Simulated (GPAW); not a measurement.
Computed results, one entry a study.

### Bi2Se3 (R-3m): G0W0 with GPAW, start to end

Symmetry: R-3m, No. 166, trigonal system. Conventional cell: a = 4.191 Å, b = 4.191 Å, c = 29.929 Å, α = 90.00°, β = 90.00°, γ = 120.00°. Bi has 6 Se at 2.89 to 3.11 Å nearest. Se has 6 Bi at 3.11 Å nearest. Nearest to Se lie 3 Bi at 2.89 Å. Farther neighbours and most contacts between anions are not listed.

```xyz
5
Lattice="2.0957 1.2099 9.9762 -2.0957 1.2099 9.9762 0.0000 -2.4199 9.9762" Properties=species:S:1:pos:R:3 pbc="T T T"
Bi    0.0000    0.0000   11.9246
Bi    0.0000    0.0000   18.0041
Se    0.0000    0.0000    0.0000
Se    0.0000    0.0000    6.4561
Se    0.0000    0.0000   23.4726
```

```
method               : DFT, PBE, plane waves, PAW (and 1 further level or step)
program              : GPAW 26.7.0
settings of one run  : cutoff 450 eV, GPAW PAW setups 1.2.1 data release, 4×4×4 k-mesh, nbands 707
cost                 : 4 runs, 20 min in all on 4 MPI ranks of Intel Xeon Platinum 8488C (Sapphire Rapids), shared host (the runs of this entry)
notes                : The cell and positions are those that the Materials Project relaxed with its own functionals (PBE, PBE+U or r2SCAN), kept fixed. Limits: no spin-orbit coupling. The calculation has static nuclei and no excitons; a measured gap holds zero-point and thermal motion, which mostly lowers it. With atoms this heavy the missing spin-orbit coupling can matter too. Bands and cutoff are finite, so the gap is not at the basis limit. The miss can reach some tenths of an eV and take either sign; the mesh is an error of its own. These scalar-relativistic gaps are then model values, not to be set against experiment, and a spin-orbit change taken from DFT can’t simply be added.
PBE gap              : 0.42 eV, direct
G0W0 gap on the mesh : 0.51 eV
GW settings          : 4×4×4 mesh, 114 bands, screening to 48 eV, Godby-Needs plasmon pole
known limits         : not at the basis limit; model gap, bands may invert with spin-orbit coupling; no spin-orbit coupling
```

G0W0 moves the gap on the mesh from 0.42 eV to 0.51 eV (+0.10 eV), with Z of 0.78 and 0.80 at the edges. Only 1 of the mesh's irreducible points was corrected, so a valley elsewhere could overtake.

[Paths, hosts, dates, memory and timing lines, banners, echoed tables and standing remarks are left out of the program output.]

[Logs are printed without paths, hosts, clocks, repeated set-up lines and the standing remarks that a program may print on its own settings, such as how far it seeks lower states.]

[Runs of the session that timed out or met a known fault of the program may be left out.]

[Hosts, paths, dates, database ids (printed as entryN), source tags and the programs' standing remarks are cut or masked in the printed files.]
